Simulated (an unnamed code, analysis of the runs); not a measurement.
## A single-molecule junction: 4,4'-biphenylene with thiolate ends, between Au (111) faces with adatoms

Where do the molecule's levels lie against the Fermi level, and what passes?

The experiment to be reproduced. For 4,4'-dibenzenedithiol between gold the thermopower was measured as +12.9 μV/K at room temperature (Reddy et al., Science (2007), as cited in arXiv:1509.02817).

Calculated with the unnamed code; DFT PBE, plane waves, PAW; relaxation of a junction, electrodes held but for their tips, in the first sound run; inputs show where later runs differ.

Most raw output is cut from this account.

## 1. Set-up

The cell holds 69 atoms: 47 Au, 2 S, 12 C and 8 H. Cell: a = 8.825 Å, b = 8.825 Å, c = 26.228 Å, α = 90.0°, β = 90.0°, γ = 60.0°. Electrodes: Au (111) 3x3 face with an adatom; the apex atoms were set 12.153 Å apart; the free molecule is Sc1ccc(-c2ccc(S)cc2)cc1. Regions: lower lead, 28 atoms (28 Au); bridge, 22 atoms (2 S, 12 C and 8 H); upper lead, 19 atoms (19 Au). The structure is stacked along c, and the current runs across the ab planes.

## 2. Relaxing the junction

The bridge and the electrodes' tips relax, while 45 atoms stay at the lead's spacing, so that the ends still repeat as a lead.

File input.yaml:

```yaml
crystal:
  lattice:
    - [8.8246926292, 0.0, 0.0]
    - [4.4123463146, 7.6424079975, 0.0]
    - [0.0, 0.0, 26.2279049827]
  atoms:
    - { symbol: Au, position: [0.833333333, 0.833333333, 0.0] }
    - { symbol: Au, position: [0.833333333, 0.166666667, 0.0] }
    - { symbol: Au, position: [0.833333333, 0.5, 0.0] }
    - { symbol: Au, position: [0.166666667, 0.833333333, 0.0] }
    - { symbol: Au, position: [0.166666667, 0.166666667, 0.0] }
    - { symbol: Au, position: [0.166666667, 0.5, 0.0] }
    - { symbol: Au, position: [0.5, 0.833333333, 0.0] }
    - { symbol: Au, position: [0.5, 0.166666667, 0.0] }
[... 57 atom lines left out ...]
    - { symbol: Au, position: [0.722222222, 0.055555556, 0.90842665] }
    - { symbol: Au, position: [0.055555556, 0.388888889, 0.90842665] }
    - { symbol: Au, position: [0.055555556, 0.722222222, 0.90842665] }
    - { symbol: Au, position: [0.055555556, 0.055555556, 0.90842665] }
kpoints:
  mp_grid: { grid: [2, 2, 1] }
scf:
  occupations: { method: fermi_dirac, width: 0.1 }
hamiltonian:
  xc: pbe
relax:
  constraints:
    - { sites: [0, 1, 2, 3, 4, 5, 6, 7, 8, 9, 10, 11, 12, 13, 14, 15, 16, 17, 18, 19, 20, 21, 22, 23, 24, 25, 26, 51, 52, 53, 54, 55, 56, 57, 58, 59, 60, 61, 62, 63, 64, 65, 66, 67, 68] }
  f_tol: 0.05
  max_steps: 35
```

The run is started by

```console
$ dft run input.yaml --threads 16 --pin off --max-ram 32768MiB --backend cpu --events-out ev --progress --plain --runs-dir out
```

The job ended after 5.1 min (16 threads of Intel Xeon 6975P-C (Granite Rapids), shared host; peak memory 14 GiB).

This run has no spin polarisation although its electron count is odd.

The steps of the relaxation:

```tsv
step	energy less that of the first step (eV)	largest force component (eV/Å)
1	0.0000	0.9692
2	-0.1396	0.8631
3	-0.2271	0.4355
4	-0.2522	0.2095
5	-0.2811	0.1061
6	-0.2999	0.2139
7	-0.3145	0.1762
8	-0.3292	0.1851
9	-0.3438	0.1692
10	-0.3583	0.1954
11	-0.3716	0.1034
12	-0.3782	0.0955
13	-0.3805	0.1121
14	-0.3825	0.0818
15	-0.3837	0.0469
16	-0.3837	0.0467
17	-0.3845	0.0292
18	-0.3851	0.0500
19	-0.3857	0.0629
20	-0.3862	0.0481
21	-0.3862	0.0479
```

The atoms that moved most (Å):

```tsv
atom	dx	dy	dz	length
H44	-0.185	2.091	-0.009	2.099
H43	-0.130	1.724	-0.007	1.728
C32	-0.088	1.720	-0.052	1.723
C31	-0.055	1.509	-0.030	1.511
H47	0.081	1.413	-0.271	1.441
C33	0.030	1.339	-0.089	1.342
C36	0.019	1.172	-0.110	1.178
C37	0.032	1.141	-0.206	1.160
```

This step gave:

```yaml
energy_at_zero_smearing: -622951.4278 eV
```

The largest force component on a free atom ends at 0.048 eV/Å, under the limit of 0.05. The apex atoms end 12.34 Å apart, and their nearest bridge atoms lie at 2.33 Å (Au–S) and 2.31 Å (Au–S).

## 3. The open system

This step: DFT PBE, plane waves, PAW; transmission of a junction between electrodes (unnamed code).

The cell is now read as a scatterer between two semi-infinite leads, named by two sites one period apart. The scattering states in its self-consistent potential are matched to the leads' states at each energy. A mesh across the current samples the surface zone of the faces.

Edit input.yaml of step 2 so:

```diff
@@ -33,26 +33,26 @@
     - { symbol: Au, position: [0.722222222, 0.722222222, 0.1831467] }
-    - { symbol: Au, position: [0.5, 0.5, 0.268309915] }
-    - { symbol: S, position: [0.249913998, 0.545663393, 0.31119316] }
-    - { symbol: C, position: [0.327146946, 0.545217037, 0.373849179] }
-    - { symbol: C, position: [0.279191848, 0.474379178, 0.414056229] }
-    - { symbol: C, position: [0.338359666, 0.474317622, 0.46356318] }
-    - { symbol: C, position: [0.446263585, 0.545369834, 0.473958797] }
-    - { symbol: C, position: [0.492698998, 0.616868185, 0.433118702] }
[... 38 atom lines left out ...]
+    - { symbol: H, position: [0.3259436153, 0.6834004634, 0.6463561883] }
+    - { symbol: H, position: [0.1887653715, 0.7928508228, 0.5626901245] }
+    - { symbol: Au, position: [0.4974680457, 0.5069441093, 0.7350047881] }
     - { symbol: Au, position: [0.277777778, 0.277777778, 0.8168533] }
@@ -76,3 +76,3 @@
 kpoints:
-  mp_grid: { grid: [2, 2, 1] }
+  mp_grid: { grid: [4, 4, 1] }
 scf:
@@ -81,6 +81,8 @@
   xc: pbe
-relax:
-  constraints:
-    - { sites: [0, 1, 2, 3, 4, 5, 6, 7, 8, 9, 10, 11, 12, 13, 14, 15, 16, 17, 18, 19, 20, 21, 22, 23, 24, 25, 26, 51, 52, 53, 54, 55, 56, 57, 58, 59, 60, 61, 62, 63, 64, 65, 66, 67, 68] }
-  f_tol: 0.05
-  max_steps: 35
+output:
+  transmission: { leads: [[60, 8]], e_range: [-2.0, 2.0], de: 0.05, kmesh: [4, 4] }
+  dos: { projected: true, e_range: [-5, 4] }
+  write_potential: true
+  write_density: true
+  volumetric_format: npy
+  elf: true
```

It took 15 min on 16 threads; peak memory 23 GiB.

This step gave:

```
energy at zero smearing                                      : -622953.3091 eV
transmission at the energy nearest the Fermi level, one spin : 0.1830
step of the lead's Hamiltonian                               : 42.7 meV
channels of the bulk lead, one spin, mean over the mesh      : 7.562
```

The transmission, one spin by energy, zero at the Fermi level:

```tsv
energy (eV)	transmission, one spin
-2.00	0.925
-1.90	0.210
-1.80	0.0950
-1.70	0.0531
-1.55	0.0118
-1.45	0.0135
-1.35	0.0174
-1.25	0.0225
-1.15	0.0289
-1.05	0.0447
-0.90	0.149
-0.80	0.637
-0.75	0.913
-0.70	0.513
-0.60	0.167
-0.50	0.0970
-0.40	0.0850
-0.25	0.171
-0.15	0.613
-0.10	0.961
-0.05	0.497
0.00	0.183
0.05	0.0925
0.15	0.0305
0.25	0.0143
0.40	0.00839
0.50	0.00465
0.60	0.00330
0.70	0.00262
0.80	0.00219
0.90	0.00193
1.05	0.00177
1.15	0.00178
1.25	0.00187
1.35	0.00217
1.45	0.00201
1.55	0.00228
1.70	0.00331
1.80	0.00300
1.90	0.00413
2.00	0.00611
```

Open channels of the lead, one spin against energy, zero at the Fermi level:

```tsv
energy (eV)	open channels of the lead, one spin
-2.00	16
-1.85	14.4
-1.70	9.44
-1.60	7.19
-1.45	4.94
-1.30	6.44
-1.15	5.69
-1.05	5.69
-0.90	5.69
-0.75	5.69
-0.60	5.81
-0.50	5.81
-0.35	6.56
-0.20	7.69
-0.05	7.69
0.00	7.56
0.05	7.69
0.20	7.69
0.35	7.06
0.50	7.31
0.60	7.31
0.75	7.31
0.90	7.31
1.05	8.06
1.15	8.06
1.30	8.62
1.45	7.88
1.60	7.88
1.70	7.88
1.85	7.5
2.00	7.5
```

The planar mean of the electrostatic potential energy, less the Fermi level by z:

```tsv
z (Å)	planar mean of the electrostatic potential energy, less the Fermi level (eV)
0	-16.2
1	-0.0149
2	-12.5
3	-8.23
4	-3.09
5	-15.0
6	2.44
7	2.62
8	3.19
9	3.70
10	2.35
11	2.03
12	2.33
13	3.10
14	2.34
15	1.67
16	2.32
17	3.53
18	3.55
19	2.91
20	2.99
21	-11.8
22	-8.58
23	-2.77
24	-15.5
25	0.835
26	-14.9
```

Projected DOS an atom over height of the atomic layer and energy from the Fermi level.  broadened by a Gaussian of 0.15 eV, since few k-points sample the long cell.

Values in states/eV, 12 rows by 16 columns, each cell a mean:
```
0.27 0.23 0.22 0.14 0.02 0.01 0.00 0.00 0.00 0.00 0.00 0.01 0.03 0.13 0.21 0.23
0.18 0.20 0.22 0.19 0.04 0.01 0.01 0.01 0.00 0.01 0.01 0.01 0.06 0.18 0.21 0.19
0.20 0.27 0.27 0.48 0.13 0.07 0.03 0.05 0.04 0.07 0.04 0.07 0.24 0.44 0.26 0.27
0.30 0.27 0.33 0.74 0.20 0.09 0.05 0.06 0.05 0.08 0.05 0.08 0.35 0.62 0.31 0.26
0.22 0.26 0.43 0.82 0.21 0.06 0.04 0.04 0.03 0.05 0.03 0.04 0.32 0.68 0.38 0.25
0.87 0.84 0.88 0.58 0.09 0.06 0.03 0.05 0.03 0.05 0.04 0.05 0.17 0.74 0.93 0.82
2.36 2.49 2.12 1.00 0.13 0.50 0.42 0.52 0.24 0.42 0.47 0.44 0.28 1.39 2.37 2.48
1.73 2.24 3.24 1.92 0.18 0.18 0.08 0.10 0.06 0.10 0.08 0.14 0.24 2.17 2.97 2.12
2.19 2.00 2.87 1.64 0.18 0.21 0.08 0.15 0.11 0.17 0.11 0.21 0.30 2.22 2.88 1.88
2.01 2.27 2.65 1.42 0.27 0.32 0.20 0.34 0.26 0.37 0.25 0.32 0.42 1.80 2.75 2.15
2.74 2.58 2.38 1.17 0.24 0.36 0.28 0.31 0.29 0.38 0.29 0.34 0.31 1.41 2.37 2.61
2.28 2.00 2.02 1.10 0.12 0.31 0.16 0.14 0.09 0.16 0.16 0.30 0.18 1.16 1.88 2.01
```
Columns: height of the atomic layer (Å) from 0 to 23.8 (not evenly spaced); rows upwards: energy from the Fermi level (eV) from -4.97 to 1.47.

Valence density in the ca plane at fractional y = 0.601, with atoms of Au and S and C and H within 0.2 Å of it. It is the smooth field of the valence electrons, not physical close to the nuclei.

Ten steps, logarithmic in the rise over the least value, from '0' (0 e/Å³) to '9' (12 e/Å³), each cell a mean:
```
58998521121110000000000000000000000000000000
58998522121110000000000000000000000000000000
36887422222110000000000000000000000000000000
23554222333210000000000000000000000000100000
22222112444310000000000000000000000012211000
22222112444310000000000000000002222223331000
24554222333210000000000000000013544345543111
46887422222110000000000000000014555556554322
58998521121110000000000000000012456665555543
58998521122111111000000001111001355544455554
36887422222212222110011111111111245432245653
23554222333223444311112222222111234321245542
22222112444333565421112332222222233322245542
22222112444333565421112332111222223222345442
24554222333223444332223432111222212222334432
46887422222212233343334443112222111112222222
58998522121111123444555543323332100011111111
58998522121110113443554444443332100000000000
36887422222110013444443344443332210000000000
23554222333210012444432234443222110000000000
22222112444310001233321124432111100000000000
22222112344310000111100124421000000000000000
24554222333210000000000012210000000000000000
46887422222110000000000001100000000000000000
```
Columns run along c (16.0 Å, from fractional 0.05 to 0.66 of the cell), rows up along a (8.8 Å). Atoms in or near the plane, at fractional coordinates: Au at (0.09, 0.94), Au at (0.09, 0.28), Au at (0.09, 0.61), S at (0.31, 0.25), C at (0.53, 0.62), H at (0.50, 0.70).

Electrostatic potential energy in the ca plane at fractional y = 0.601, with atoms of Au and S and C and H within 0.2 Å of it. With pseudopotentials it is smooth inside the atoms' cores, unlike the true potential.

Values in eV, 13 rows by 16 columns, each cell a mean:
```
  7 -35 -29   9  10  12  13  13  12  12  11  12  12  12  12  12
  7 -19 -13   8   6  11  12  13  12  12  12  12  12  12  12  12
  5   7   8   6  -4  10  12  12  12  12  12  11  10  11   9  11
  7  -6  -2   7   3  11  12  12  12  12  12  11 -13   1 -17   3
  7 -34 -27   9   9  12  12  12  12  12  12  11  -3 -36 -25 -14
  7 -29 -22   9   8  10   8  10  11  11  11  11   7 -14   4 -27
  6   3   5   6  -1   5 -11   7  10   7  10  10   8   3   8 -10
  6   3   5   6  -2   5 -12   6   9   6  10   9   8   8   8 -10
  7 -28 -21   8   8  10   6  -6  -3 -12   9   8  10  11  10   9
  7 -34 -28   9   9  11   7 -25 -17  -5  -2   4   9  12  12  12
  7  -7  -3   8   3  10   9 -18  -6   6  -7   8   9  11  12  12
  5   7   8   6  -4  10  12   9  10   9   1  11  11  11  12  12
  7 -18 -12   8   6  11  13  12  12  11   8  11  12  12  12  12
```
Columns run along c (16.0 Å, from fractional 0.02 to 0.63 of the cell; values clipped at the 3rd and 97th percentile), rows up along a (8.8 Å). Atoms in or near the plane, at fractional coordinates: Au at (0.09, 0.94), Au at (0.09, 0.28), Au at (0.09, 0.61), S at (0.31, 0.25), C at (0.53, 0.62), H at (0.50, 0.70).

ELF in the ca plane at fractional y = 0.601, with atoms of Au and S and C and H within 0.2 Å of it. It is the smooth field of the valence electrons, not physical close to the nuclei.

Ten even steps from '0' (0.00 × 1e-1) to '9' (9.97 × 1e-1), each cell a mean:
```
68851000000000000000000000124567542111111111
13200000000001210000000000123566542111111111
00000000000014531000000000123455432122211122
00000035300036751000221000012333321122221123
00000179730037762001453100011222211233322234
00000299972247752002576300011222211233322234
00000299985565564114677410012333321222221123
00110189985783477545777510023455432122211112
01221038851685687676676411123567542111111111
23442003554564673366565322223566542111111111
55554101478521355554343223222455432122211122
66655422577510278851122344322233321222221123
65445544566521467741012345432222111233322234
63113555556645665663012345422222211233322234
62002564235666776787202344322233321222221123
63113663102456665798201232223455532122211112
76456664100244333576100121223566542111111111
87677666410022111243000011123566532111111111
66677668850000000010000000123455431122211122
57764368972000000000000000112333321222221123
79962137982000000000000000011222211233322234
99972014762000000000000000011222211233322234
99982001220000000000000000112333321122221123
99982000000000000000000000123455532112211112
```
Columns run along c (16.0 Å, from fractional 0.39 to 1.00 of the cell), rows up along a (8.8 Å). Atoms in or near the plane, at fractional coordinates: C at (0.53, 0.62), H at (0.50, 0.70), Au at (0.82, 0.28), Au at (0.82, 0.61), Au at (0.82, 0.94).

The transmission at the computed energy nearest the Fermi level is 0.183. The value hangs on where a semilocal functional puts the molecule's levels, which is known only roughly. The lead's Hamiltonian steps by 42.7 meV, which the program calls too much for a lead.

## 4. Landauer integrals

This step: Landauer integrals over the computed T(E), interpolated linearly between its energies (analysis of the runs above).

Conductance and thermopower are moments of T(E) over the thermal window.

Numbers from this step:

| Item | Value |
| --- | --- |
| conductance at 300 K, interpolated from T(E) | 0.2685 G₀ |

T(E) held rigid; rough near sharp steps of T(E). Conductance at 300 K against shift of the leads' level:

```tsv
shift of the leads' level (eV)	conductance at 300 K (G₀)
-1.65	0.0375
-1.55	0.0156
-1.45	0.0140
-1.35	0.0175
-1.25	0.0227
-1.15	0.0301
-1.05	0.0488
-0.95	0.110
-0.90	0.193
-0.80	0.581
-0.70	0.531
-0.60	0.199
-0.50	0.105
-0.40	0.0917
-0.30	0.137
-0.20	0.366
-0.10	0.687
0.00	0.269
0.10	0.0649
0.20	0.0231
0.30	0.0121
0.40	0.00814
0.45	0.00633
0.55	0.00400
0.65	0.00297
0.75	0.00240
1.35	0.00210
1.45	0.00208
1.55	0.00232
1.65	0.00286
```

The two levels move by half the bias each and T(E) is held rigid. The current from the zero-bias T(E) by bias:

```tsv
bias (V)	current from the zero-bias T(E) (μA)
0.000	0
0.100	2.22
0.200	4.97
0.300	7.70
0.400	9.65
0.500	10.8
0.600	11.5
0.700	12.0
0.800	12.4
0.900	12.8
1.000	13.2
1.100	13.7
1.200	14.3
1.300	15.3
1.400	17.0
1.500	19.4
1.600	22.0
1.700	23.8
1.800	24.8
1.900	25.4
2.000	25.7
```

## 5. The molecule alone

This step: DFT PBE, plane waves, PAW; relaxed free molecule in a box (unnamed code).

System of this step: free molecule Sc1ccc(-c2ccc(S)cc2)cc1. The cell holds 24 atoms: 2 S, 12 C and 10 H. Its edges and angles: a = 20.250 Å, b = 13.570 Å, c = 11.490 Å, α = 90.0°, β = 90.0°, γ = 90.0°. Vacuum lies along a, b and c.

The free, neutral molecule, closed with hydrogen where the bridge has an open valence and else unchanged, gives a gap to hold against the spacing of the resonances in T(E).

File input.yaml:

```yaml
crystal:
  lattice:
    - [20.25, 0.0, 0.0]
    - [0.0, 13.57, 0.0]
    - [0.0, 0.0, 11.49]
  atoms:
    - { symbol: S, position: [0.7616444908, 0.5560579284, 0.5024612721] }
    - { symbol: C, position: [0.6745334147, 0.5395160353, 0.5008978811] }
    - { symbol: C, position: [0.6346146351, 0.6063089722, 0.4411353836] }
    - { symbol: C, position: [0.5659794895, 0.5943249635, 0.4399340647] }
    - { symbol: C, position: [0.5357864296, 0.5155458908, 0.4986154429] }
    - { symbol: C, position: [0.5766266352, 0.449224567, 0.5587881767] }
    - { symbol: C, position: [0.645282408, 0.461102388, 0.560188596] }
    - { symbol: C, position: [0.4635936302, 0.5030135261, 0.4973832939] }
    - { symbol: C, position: [0.4347347416, 0.4137235652, 0.4623950036] }
    - { symbol: C, position: [0.3660984849, 0.4017482023, 0.4612743216] }
    - { symbol: C, position: [0.3248495745, 0.4790198716, 0.4948980568] }
    - { symbol: C, position: [0.3527489324, 0.5680822783, 0.5305040081] }
    - { symbol: C, position: [0.4214109136, 0.5799114428, 0.5314673365] }
    - { symbol: S, position: [0.2377301866, 0.4625430656, 0.4939228198] }
    - { symbol: H, position: [0.7776461278, 0.4601955403, 0.5005032382] }
    - { symbol: H, position: [0.6563972554, 0.6681333421, 0.394721062] }
    - { symbol: H, position: [0.5361029115, 0.6469900725, 0.3916449086] }
    - { symbol: H, position: [0.5550153534, 0.3879163736, 0.6065619624] }
    - { symbol: H, position: [0.6752069184, 0.4087494669, 0.6086261422] }
    - { symbol: H, position: [0.4656946964, 0.3525231865, 0.4346185251] }
    - { symbol: H, position: [0.3453706757, 0.3316138541, 0.4336332179] }
    - { symbol: H, position: [0.3217355778, 0.6290134907, 0.5585152096] }
    - { symbol: H, position: [0.4419273283, 0.649845477, 0.5605631038] }
    - { symbol: H, position: [0.2222222222, 0.5545114387, 0.4611757748] }
kpoints:
  mp_grid: { grid: [1, 1, 1] }
scf:
  occupations: { method: fixed }
hamiltonian:
  xc: pbe
relax:
  f_tol: 0.03
  max_steps: 40
output:
  eigenvalues: true
  write_potential: true
  write_density: true
  volumetric_format: npy
```

Wall time 19 s (16 threads); peak memory 1.8 GiB; 3.4 min of CPU time.

The steps of the relaxation:

```tsv
step	energy less that of the first step (eV)	largest force component (eV/Å)
1	0.0000	0.5877
2	-0.0461	0.2590
3	-0.0678	0.4208
4	-0.0855	0.3407
5	-0.0990	0.1602
6	-0.1048	0.0326
7	-0.1084	0.0388
8	-0.1088	0.0349
9	-0.1091	0.0040
10	-0.1091	0.0039
```

The atoms that moved most (Å):

```tsv
atom	dx	dy	dz	length
H15	0.020	0.124	0.476	0.493
H24	-0.045	0.005	0.486	0.488
H19	0.027	-0.210	-0.352	0.410
H22	-0.008	0.111	-0.394	0.409
H18	0.020	-0.184	-0.337	0.385
H23	-0.002	0.090	-0.374	0.384
H17	-0.006	0.159	0.261	0.306
H20	-0.008	-0.085	0.294	0.306
```

The relaxed structure:

```cif
data_structure
_symmetry_space_group_name_H-M 'P 1'
_symmetry_Int_Tables_number 1
_cell_length_a 20.2500
_cell_length_b 13.5700
_cell_length_c 11.4900
_cell_angle_alpha 90.000
_cell_angle_beta 90.000
_cell_angle_gamma 90.000
_cell_volume 3157.37
loop_
_atom_site_label
_atom_site_type_symbol
_atom_site_fract_x
_atom_site_fract_y
_atom_site_fract_z
_atom_site_occupancy
S1 S 0.76158 0.55740 0.49594 1
C2 C 0.67525 0.53761 0.49765 1
C3 C 0.63451 0.61211 0.45276 1
C4 C 0.56626 0.60058 0.45211 1
C5 C 0.53599 0.51493 0.49571 1
C6 C 0.57756 0.44105 0.54035 1
C7 C 0.64590 0.45178 0.54163 1
C8 C 0.46348 0.50298 0.49439 1
C9 C 0.43409 0.41037 0.47605 1
C10 C 0.36585 0.39872 0.47431 1
C11 C 0.32423 0.48013 0.49119 1
C12 C 0.35269 0.57298 0.50978 1
C13 C 0.42102 0.58373 0.51114 1
S14 S 0.23797 0.45978 0.48820 1
H15 H 0.77864 0.46933 0.54196 1
H16 H 0.65640 0.67905 0.41707 1
H17 H 0.53583 0.65870 0.41439 1
H18 H 0.55598 0.37435 0.57722 1
H19 H 0.67652 0.39327 0.57802 1
H20 H 0.46528 0.34625 0.46018 1
H21 H 0.34470 0.32600 0.45856 1
H22 H 0.32134 0.63719 0.52426 1
H23 H 0.44184 0.65647 0.52805 1
H24 H 0.22002 0.55485 0.50351 1
```

This step gave:

```yaml
homo_lumo_gap: 3.103 eV
```

The free molecule's gap is 3.10 eV. In the junction the levels shift and broaden, so this is a guide to their spacing and no more.

## 6. Results

| Property | Result |
| --- | --- |
| HOMO-LUMO gap of the free, neutral molecule | 3.10 eV |
| conductance, PBE | 0.269 G₀ |
| thermopower, measured | 13 μV/K (Reddy et al., Science (2007), as cited in arXiv:1509.02817) |

What this shows: The junction conducts 0.269 G₀ at 300 K; the nearest peak of T(E) above 0.3 on either side, where the window holds one (others may lie past its ends), lies 0.10 eV below the Fermi level. One ideal geometry is set against a histogram over many junctions. A peak of T(E) lies close to the Fermi level, so the values hang on its place, which a semilocal functional gives only roughly, and a spin-polarised solution was not tried. The energy step of 0.05 eV was too wide for the program's own thermal average, so the values at 300 K come from a linear interpolation of T(E) and are rough where T(E) is steep. The mesh of 4 × 4 points across the current is coarse: where the lead's channel count steps, T(E) can show bumps that belong to the mesh. Transport is coherent and elastic here: the atoms are frozen, so scattering by vibrations plays no part. Neighbouring rings are twisted by up to 39°; a twist weakens the π coupling, and this is one conformer of several. The free region is short: held atoms still bear up to 0.7 eV/Å after a relaxation. Spin-orbit coupling is left out, which matters for the bands of heavy atoms. In 1 run the program finds the step of the lead's Hamiltonian too large, so longer leads may change the transmission. A cell with an odd number of electrons ran without spin; a level of the scatterer near the Fermi level could split if spin were allowed.

[Logs are printed without paths, hosts, clocks, repeated set-up lines and the standing remarks that a program may print on its own settings, such as how far it seeks lower states.]

[Hosts, paths, dates, database ids (printed as entryN), source tags and the programs' standing remarks are cut or masked in the printed files.]
